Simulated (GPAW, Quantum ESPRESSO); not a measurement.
Consider CsFeO2 (Fd-3m).

```cif
data_structure
_symmetry_space_group_name_H-M 'P 1'
_symmetry_Int_Tables_number 1
_cell_length_a 6.0820
_cell_length_b 6.0820
_cell_length_c 6.0820
_cell_angle_alpha 60.000
_cell_angle_beta 60.000
_cell_angle_gamma 60.000
_cell_volume 159.08
loop_
_atom_site_label
_atom_site_type_symbol
_atom_site_fract_x
_atom_site_fract_y
_atom_site_fract_z
_atom_site_occupancy
Cs1 Cs 0.50000 0.50000 0.50000 1
Cs2 Cs 0.75000 0.75000 0.75000 1
Fe3 Fe 0.00000 0.00000 0.00000 1
Fe4 Fe 0.25000 0.25000 0.25000 1
O5 O 0.12500 0.12500 0.12500 1
O6 O 0.12500 0.12500 0.62500 1
O7 O 0.12500 0.62500 0.12500 1
O8 O 0.62500 0.12500 0.12500 1
```

Absorber: atom 5, with 2 Fe at 1.86 Å (linear, site symmetry -3m). Method: GPAW, LDA + U (Fe 5.3 eV), full core hole (charged cell), 8-atom cell with 6.1 Å between holes, 5×5×5 k points, dipole transitions, Gaussian full width 0.9 eV up to 4 eV, rising linearly to 3.5 eV at 25 eV.

**Question.** What does the O K edge look like?

Main maxima up to 24 eV above the zero (height): 0.4 eV (2.45), 2.8 eV (1.19), 6.2 eV (1.45), 8.0 eV (1.43) and 11.7 eV (0.99). A K edge sees empty p states; the first features are O p mixed into the empty d states of the Fe neighbours, and the broad ones above probably into the cations' higher empty bands. The total-energy difference plus the lowest empty eigenvalue puts the zero at 525.60 eV. The functional and the charged cell's background leave an error in such absolute values: in the free atom LDA prices this hole 4.1 eV below PBE (computed apart), and PBE is itself good to a few eV.

The O K spectrum (energy from the lowest empty level; intensity scaled to a mean of 1 over the first 20 eV):

```
E (eV)  intensity
  -2.0       0.00
  -1.5       0.00
  -1.0       0.02
  -0.5       0.38
   0.0       1.78
   0.5       2.36
   1.0       1.05
   1.5       0.43
   2.0       0.73
   2.5       1.10
   3.0       1.16
   3.5       0.96
   4.0       0.84
   4.5       0.97
   5.0       1.09
   5.5       1.20
   6.0       1.42
   6.5       1.42
   7.0       1.34
   7.5       1.37
   8.0       1.43
   8.5       1.34
   9.0       1.12
   9.5       0.90
  10.0       0.80
  10.5       0.82
  11.0       0.91
  11.5       0.98
  12.0       0.97
  12.5       0.90
  13.0       0.84
  13.5       0.82
  14.0       0.84
  14.5       0.86
  15.0       0.86
  15.5       0.85
  16.0       0.81
  16.5       0.77
  17.0       0.74
  17.5       0.72
  18.0       0.71
  18.5       0.72
  19.0       0.74
  19.5       0.76
  20.0       0.78
  20.5       0.79
  21.0       0.80
  21.5       0.80
  22.0       0.81
  22.5       0.82
  23.0       0.85
  23.5       0.88
  24.0       0.91
  24.5       0.93
  25.0       0.96
  25.5       0.98
  26.0       1.01
  26.5       1.04
  27.0       1.09
  27.5       1.14
  28.0       1.18
  28.5       1.20
  29.0       1.19
  29.5       1.15
  30.0       1.09
  30.5       1.02
  31.0       0.94
  31.5       0.87
  32.0       0.82
```

The hole lies in one spin channel, while the script sums the empty states of both and takes the lower zero; where the two channels are split, this blurs and shifts the curve. The spins start antiferromagnetically in a simple order, which needn't be the measured one; gap and edge can depend on it. The holes are only 6.1 Å apart, so the shape is probably not converged with cell size; no larger cell was run here. The mesh is coarse (0.25 Å⁻¹ between points), so small maxima may be mesh ripples. The structure is a computed Materials Project entry and may be a hypothetical form.

Wall times of the underlying runs (GPAW, LDA+U, spin-polarised, CsFeO2, 8 atoms, cutoff 500 eV), all on 4 MPI ranks of Arm Neoverse V1, shared host:

| run | k-mesh | spectrum's k-mesh | empty bands | core hole | wall time |
| --- | --- | --- | --- | --- | --- |
| SCF | 3×3×3 | – | – | – | 23 s |
| core-level spectrum | 4×4×4 | 5×5×5 | 108 | FCH | 2.2 min |

[Banner, clock and machine lines of the logs are left out without a mark of their own.]

[Logs are printed without paths, hosts, clocks, repeated set-up lines and the standing remarks that a program may print on its own settings, such as how far it seeks lower states.]

[Hosts, paths, dates, database ids (printed as entryN), source tags and the programs' standing remarks are cut or masked in the printed files.]

[Lists of maxima count a maximum above −3 eV only where it reaches 4 % of the highest in the window and stands out from its surroundings by 2 % of it (1.5 % where it reaches 55 %); shoulders and weaker maxima are passed over, and of the rest the first, up to two pre-edge ones and the few strongest are named.]

[This study's Quantum ESPRESSO runs used version 7.5.]
